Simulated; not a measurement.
# The vacancy V_O (site 1) in CaAl2SiO6 (C2) at charge −1, part 2 of 2

One charge state (−1) of a vacancy in CaAl2SiO6 (C2), run in a cell of 80 host atoms with 1 O taken out.

Plane-wave PAW DFT, PBEsol; relaxation and single points of a defect supercell at fixed charge in a uniform background.

So far: The starting structure; Geometry, PBEsol.

**2. Geometry, PBEsol (continued)**

Level of this step: plane-wave PAW DFT, PBEsol; relaxation of all atoms of a defect supercell at fixed charge in a uniform background; PAW set soft_1.

The steps of the relaxation:

```csv
step,energy less that of the first step (eV),largest force component (eV/Å)
1,0.0000,3.2268
2,-1.5094,2.0406
3,-2.3311,0.2684
4,-2.3272,0.3798
5,-2.3640,0.0331
6,-2.3648,0.0195
```

Relaxation step 4 was tried and not accepted.

The atoms that moved most (Å, from the sites as typed, ahead of the random displacement, the mean shift of all atoms taken out):

```csv
atom,dx,dy,dz,length
Al10,-0.206,0.000,-0.040,0.210
O61,0.029,-0.023,-0.069,0.079
Al20,-0.029,0.051,0.037,0.069
O57,0.028,-0.025,0.049,0.062
O73,0.035,0.008,0.050,0.062
O41,-0.049,0.002,0.025,0.055
Ca5,-0.026,0.013,-0.046,0.054
O46,0.041,0.014,-0.030,0.053
```

The largest force component ends at 0.0195 eV/Å, within the tolerance of 0.02 eV/Å. The energy fell by 2.36 eV, counted from the randomly displaced start.

Neighbours of the ideal centre at the end:

| atom | distance (Å) |
| --- | --- |
| Al10 | 1.546 |
| Al22 | 1.880 |
| Al20 | 2.056 |
| Ca1 | 2.362 |
| O57 | 2.463 |
| O46 | 2.581 |
| O73 | 2.670 |
| O51 | 2.691 |

**3. Single point**

The relaxed structure is kept and the sampling changed to a 2×2×2 shifted mesh. This run also reports how far each state near the gap is spread, and the spin density at the nuclei.

The sampling is now a 2×2×2 shifted mesh.

qm1_M1.point/input.yaml reads:

```yaml
crystal:
  checkpoint: "../qm1_M1.relax.run"
  host: checkpoint
total_charge: -1
basis:
  ecutwfc: 420
  xc_grid: 2
hamiltonian:
  xc: pbesol
  pseudopotentials: { kind: paw, paw: { folder: soft_1 }, xc_functional: pbe }
kpoints:
  mp_grid: { grid: [2, 2, 2], shift: [0.5, 0.5, 0.5] }
magnetization:
  spin_polarized: true
  initial_magnetization: 1
  spin_locking: { lock_magnetization: hard }
scf:
  occupations: { method: fermi_dirac, width: 0.01 }
  max_iter: 80
output:
  forces: true
  eigenvalues: true
  charged_corrections:
    epsilon: [[3.17, 0.0, 0.05], [0.0, 3.19, 0.0], [0.05, 0.0, 3.27]]
    static_epsilon: [9.52, 8.94, 9.96]
    defect_position: [0.342257, 0.521111, 0.574225]
  eigenstates: { localisation: true }
  populations: true
  efg: {}
checkpoint:
  read: "../qm1_M1.relax.run"
  write: "../qm1_M1.point.run"
  compress: false
  write_wavefunctions: false
  write_every: 100000
```

On the command line:

```console
dft run input.yaml --threads 4 --pin off --max-ram 7536MiB --backend cpu --events-out ev --progress --plain --runs-dir out
```

Numbers of over 12 decimals in the logs are rounded to 6 here.

Log:

```text
[...]
crystal.checkpoint: the structure is that of <dir>, a `relax` run, at its step 6: its result, under pbesol at a charge of -1 e; 79 atoms read, 0 with a starting moment; crystal.structure_sha256 for this input is
[...]
Crystal: 79 atoms, lattice volume = 842.379 Å³
Basis set: ecut = 420 eV, 16435 PW (Γ), exchange–correlation on 144×144×180 points (8 copies of the dense FFT grid, shifted against one another)
Bands: 301, of which v1, the nominal top of the filled ones, is band 222 counted from 1 (221 counted from 0)
Symmetry: 1 space group operations
[...]
k-points: 4 of 8 (time reversal used)
[...]
Stability of the state it starts from, as read at its close in the collinear treatment: not read negative (Ritz values of 1 − χ₀K, real part plus size of imaginary part, from 1.1 to 1.4, by its mixing steps under no symmetry); [...]
Starting moments: Σ|m| = 1 μB on 79 of 79 sites; this step starts from the density that it was given
[...]
iter 1 solved again at ethr=1.04e-5 eV; its pass at ethr=3.10e-3 eV (dr2=4.63e-2 eV) is discarded
[...]
SCF iter   9: F=-54182.555787 eV  HF=-54182.555787 eV  |F-HF|=2.28e-9  |Δ(HF+E_count)|=   4.79e-9  Δρ=4.47e-7 (↑4.47e-7 ↓4.11e-7)  dr2=4.59e-9  dr2_m=9.88e-11  M=1.000 μB ∫|m|=1.021 μB  ethr=4.14e-12  ⟨swp⟩=3.0  Hψ=5328  notcnv=0
SCF 1 converged in 9 iterations: F = -54182.555787 eV  dr2 = 4.59e-9
[...]
SCF converged after 9 iterations
[...]
Magnetization: 1.0000 μB (222.0000 up, 221.0000 down)
Absolute magnetization: 1.0206 μB (∫|ρ↑−ρ↓|, with the PAW one-centre terms)
[...]
Per-site moments (μB) at R_I (Å): [(0.020841, 0.978362), (0.00584816, 0.979386), (0.00621609, 0.974098), [... 76 left out ...]
Free energy (F): -54182.555787 eV
[...]
Internal energy: -54182.555172 eV  (E = F + TS)
E sigma→0 (E₀):  -54182.555480 eV
Entropy (-TS):   -0.000615 eV (-0.008 meV/atom)
Fermi energy:    11.803610 (↑ 12.011909, ↓ 10.087028) eV
[...]
--- Forces (eV/Å), atoms counted from 1 ---
  atom   1  Ca     0.08131553     0.13488493     0.03098979
  atom   2  Ca    -0.02380481    -0.03648290     0.00340334
  [... 7 atoms left out ...]
  atom  10  Al    -0.27046485    -0.17863896    -0.01791427
  [... 9 atoms left out ...]
  atom  20  Al     0.07369243    -0.11186948    -0.12122549
  [... 1 atom left out ...]
  atom  22  Al     0.05727028     0.08192628     0.16814864
  [... 18 atoms left out ...]
  atom  41  O      0.08472742     0.03852926    -0.03801961
  [... 4 atoms left out ...]
  atom  46  O     -0.03895135    -0.01330333     0.03533451
  [... 4 atoms left out ...]
  atom  51  O      0.01103582     0.08271989     0.07773781
  [... 5 atoms left out ...]
  atom  57  O     -0.08778197     0.07171343    -0.01808915
  [... 3 atoms left out ...]
  atom  61  O      0.02593960    -0.10051152    -0.06574702
  [... 11 atoms left out ...]
  atom  73  O     -0.11433439    -0.12128321    -0.09439627
  [... 6 atoms left out ...]
  max |Σ_I F_I| component: 1.52e-5 eV/Å
--- PAW observables at the nuclei: V_zz in 10²¹ V/m², potentials from the cell's mean, atoms counted from 1 ---
  atom   1  Ca V_zz =    +3.125988   η = 0.1478   by run symmetry: allowed
            electrostatic potential = -2216.240308 V   contact ρ = 41547.915530 e/Å³   contact ρ_s (e/Å³): all electrons +0.327315, valence +0.355712
  [... 16 lines on atoms farther from the defect left out ...]
  atom  10  Al V_zz =    -3.188270   η = 0.6319   by run symmetry: allowed
[...]
atom  20  Al V_zz =    +2.098624   η = 0.9174   by run symmetry: allowed
[...]
atom  22  Al V_zz =    -1.489338   η = 0.3353   by run symmetry: allowed
[...]
atom  41  O  V_zz =    +4.852310   η = 0.3652   by run symmetry: allowed
[...]
atom  46  O  V_zz =    -3.743949   η = 0.2878   by run symmetry: allowed
[...]
atom  51  O  V_zz =    +4.372740   η = 0.2414   by run symmetry: allowed
[...]
atom  57  O  V_zz =    +5.981544   η = 0.6554   by run symmetry: allowed
[...]
atom  61  O  V_zz =    +6.102997   η = 0.2471   by run symmetry: allowed
[...]
atom  73  O  V_zz =    +6.899328   η = 0.1589   by run symmetry: allowed
[...]
--- Charged-cell corrections in eV (Makov–Payne, q = -1.000 e, ε = [[3.170, 0.000, 0.050], [0.000, 3.190, 0.000], [0.050, 0.000, 3.270]] of the electrons, [9.520, 8.940, 9.960] with the ions) ---
[...]
F Makov-Payne    = n/a  (the rows are of the electrons' constant alone; dft place-levels tells what screens the charge)
[...]
--- Band table (eV; the first three rows and the last of 8) ---
[...]
[... further k-points left out ...]
--- Löwdin populations: 79 sites ---
  site symbol       q [e]    m [muB]
     0     Ca      8.2253     0.0197
     1     Ca      8.2128     0.0184
  [... 7 atoms left out ...]
     9     Al      2.3666     0.0956
  [... 9 atoms left out ...]
    19     Al      1.9498     0.0236
  [... 1 atom left out ...]
    21     Al      2.0876     0.0631
  [... 18 atoms left out ...]
    40      O      6.8653     0.0033
  [... 4 atoms left out ...]
    45      O      6.8644     0.0056
  [... 4 atoms left out ...]
    50      O      6.9121     0.0057
  [... 5 atoms left out ...]
    56      O      6.7871     0.0094
  [... 3 atoms left out ...]
    60      O      6.8245     0.0077
  [... 11 atoms left out ...]
    72      O      6.8230     0.0079
  [... 6 atoms left out ...]
  spilling = 0.012120 (of n_electrons = 443.000000)
```

Run time: 6.1 min. Hardware: 4 threads of Arm Neoverse N1, shared host; peak memory 5.1 GiB; 23 min of CPU time.

The column dr2 measures how far the density is from self-consistency, as an energy; F and HF (Harris–Foulkes) agree once it is small.

Under PBEsol at a 2×2×2 shifted mesh the largest force component on this structure is 0.27 eV/Å, so it isn't at rest in these settings.

From eigenstates.tsv, first k-point; energies on the run's zero. The participation number counts the atoms that a state is spread over, of 79; bands count from 0.

```
spin  band  energy (eV)  occupation  participation  largest share on  share
down   215        6.209        1.00            3.5               O37   0.52
down   216        6.307        1.00            4.1               O39   0.39
down   217        6.491        1.00            6.6               O50   0.24
down   218        6.500        1.00            6.3               O48   0.24
down   219        6.726        1.00            2.8               O37   0.55
down   220        8.503        1.00            7.0              Al10   0.31
down   221       11.631        0.00           71.9              Al10   0.03
down   222       12.415        0.00           20.5              Al22   0.12
down   223       12.479        0.00           15.5               Ca1   0.15
down   224       12.862        0.00           24.6               Ca3   0.12
down   225       12.940        0.00           37.8               Ca2   0.09
  up   216        6.297        1.00            4.1               O39   0.39
  up   217        6.480        1.00            6.9               O50   0.21
  up   218        6.490        1.00            6.6               O48   0.22
  up   219        6.703        1.00            2.9               O37   0.54
  up   220        8.385        1.00            7.1              Al10   0.31
  up   221       11.552        1.00           69.3              Al10   0.03
  up   222       12.237        0.00           15.1              Al22   0.14
  up   223       12.380        0.00           16.3              Al20   0.13
  up   224       12.788        0.00           21.3               Ca4   0.15
  up   225       12.871        0.00           39.1               Ca2   0.08
  up   226       12.945        0.00           30.9               Ca3   0.10
```

Löwdin populations of the atoms near the centre, and their excess over far atoms of the same element, which can also hold differences between inequivalent host sites (the log counts sites from 0):

```
atom  distance from the centre (Å)  electrons  excess
Al10                          1.55      2.367   0.543
Al22                          1.88      2.088   0.264
Al20                          2.06      1.950   0.126
 Ca1                          2.36      8.225   0.014
 O57                          2.46      6.787  -0.069
 O46                          2.58      6.864   0.008
 O73                          2.67      6.823  -0.034
 O51                          2.69      6.912   0.056
```

The atoms' spheres hold 0.31 of the 1 μB, none over 0.03 μB.

Contact couplings A = (2/3) μ0 ge μB gN μN ρs / (2S h), for each element's most abundant magnetic isotope:

```csv
atom,isotope,distance from the centre (Å),contact spin density (e/Å³),A (MHz)
Al22,27Al,1.88,1.54,265.4
Al10,27Al,1.55,0.410,70.7
Al24,27Al,6.12,0.383,66.2
Al21,27Al,6.19,0.353,61.0
Al17,27Al,4.64,0.350,60.4
Al23,27Al,3.71,0.338,58.5
O57,17O,2.46,0.646,-58.0
Al20,27Al,2.06,0.317,54.8
Al18,27Al,4.66,0.305,52.7
O63,17O,5.27,0.577,-51.8
```

**4. Results**

| Item | Value |
| --- | --- |
| charge | −1 |
| total moment | 1.00 μB, locked in the input |
| energy gained in the first finished relaxation of this state as set up | 2.36 eV, from the randomly displaced start |
| largest displacement from the ideal sites | 0.21 Å |
| atoms nearest to the centre | Al 1.55, Al 1.88, Al 2.06, Ca 2.36, O 2.46, O 2.58 Å |
| states at the filling edge | highest filled above lowest empty |

What this shows: At charge −1 the cell relaxes by 2.36 eV from its start (a figure that depends in part on that start) in its first finished relaxation; after the last one (PBEsol) atoms stand up to 0.21 Å from the ideal sites. The energy fell by 2.365 eV from the randomly displaced start; against the sites as typed, Al10 ends farthest off, by 0.21 Å, once the mean shift is taken out. Under PBEsol at a 2×2×2 shifted mesh, the highest filled level lies above the lowest empty one, over k-points or spin channels, under a smearing of 0.01 eV. Under PBEsol the spin or a carrier reads as spread out; as far as it is, those hyperfine couplings shrink as the cell grows and aren't those of a centre alone. Keep in mind: PBEsol makes the gap too small and tends to spread out bound carriers; force components of up to 0.27 eV/Å remain in a run at the final settings.

[Logs are printed without paths, hosts, clocks, repeated set-up lines and the standing remarks that a program may print on its own settings, such as how far it seeks lower states.]

[Hosts, paths, dates, database ids (printed as entryN), source tags and the programs' standing remarks are cut or masked in the printed files.]

[A defect's name tells the site on which it was built; relaxed atoms can leave that site.]

[For some hosts the program warned that the k-mesh of the response run may be too coarse for force constants and the static dielectric constant; such warnings are not shown here.]
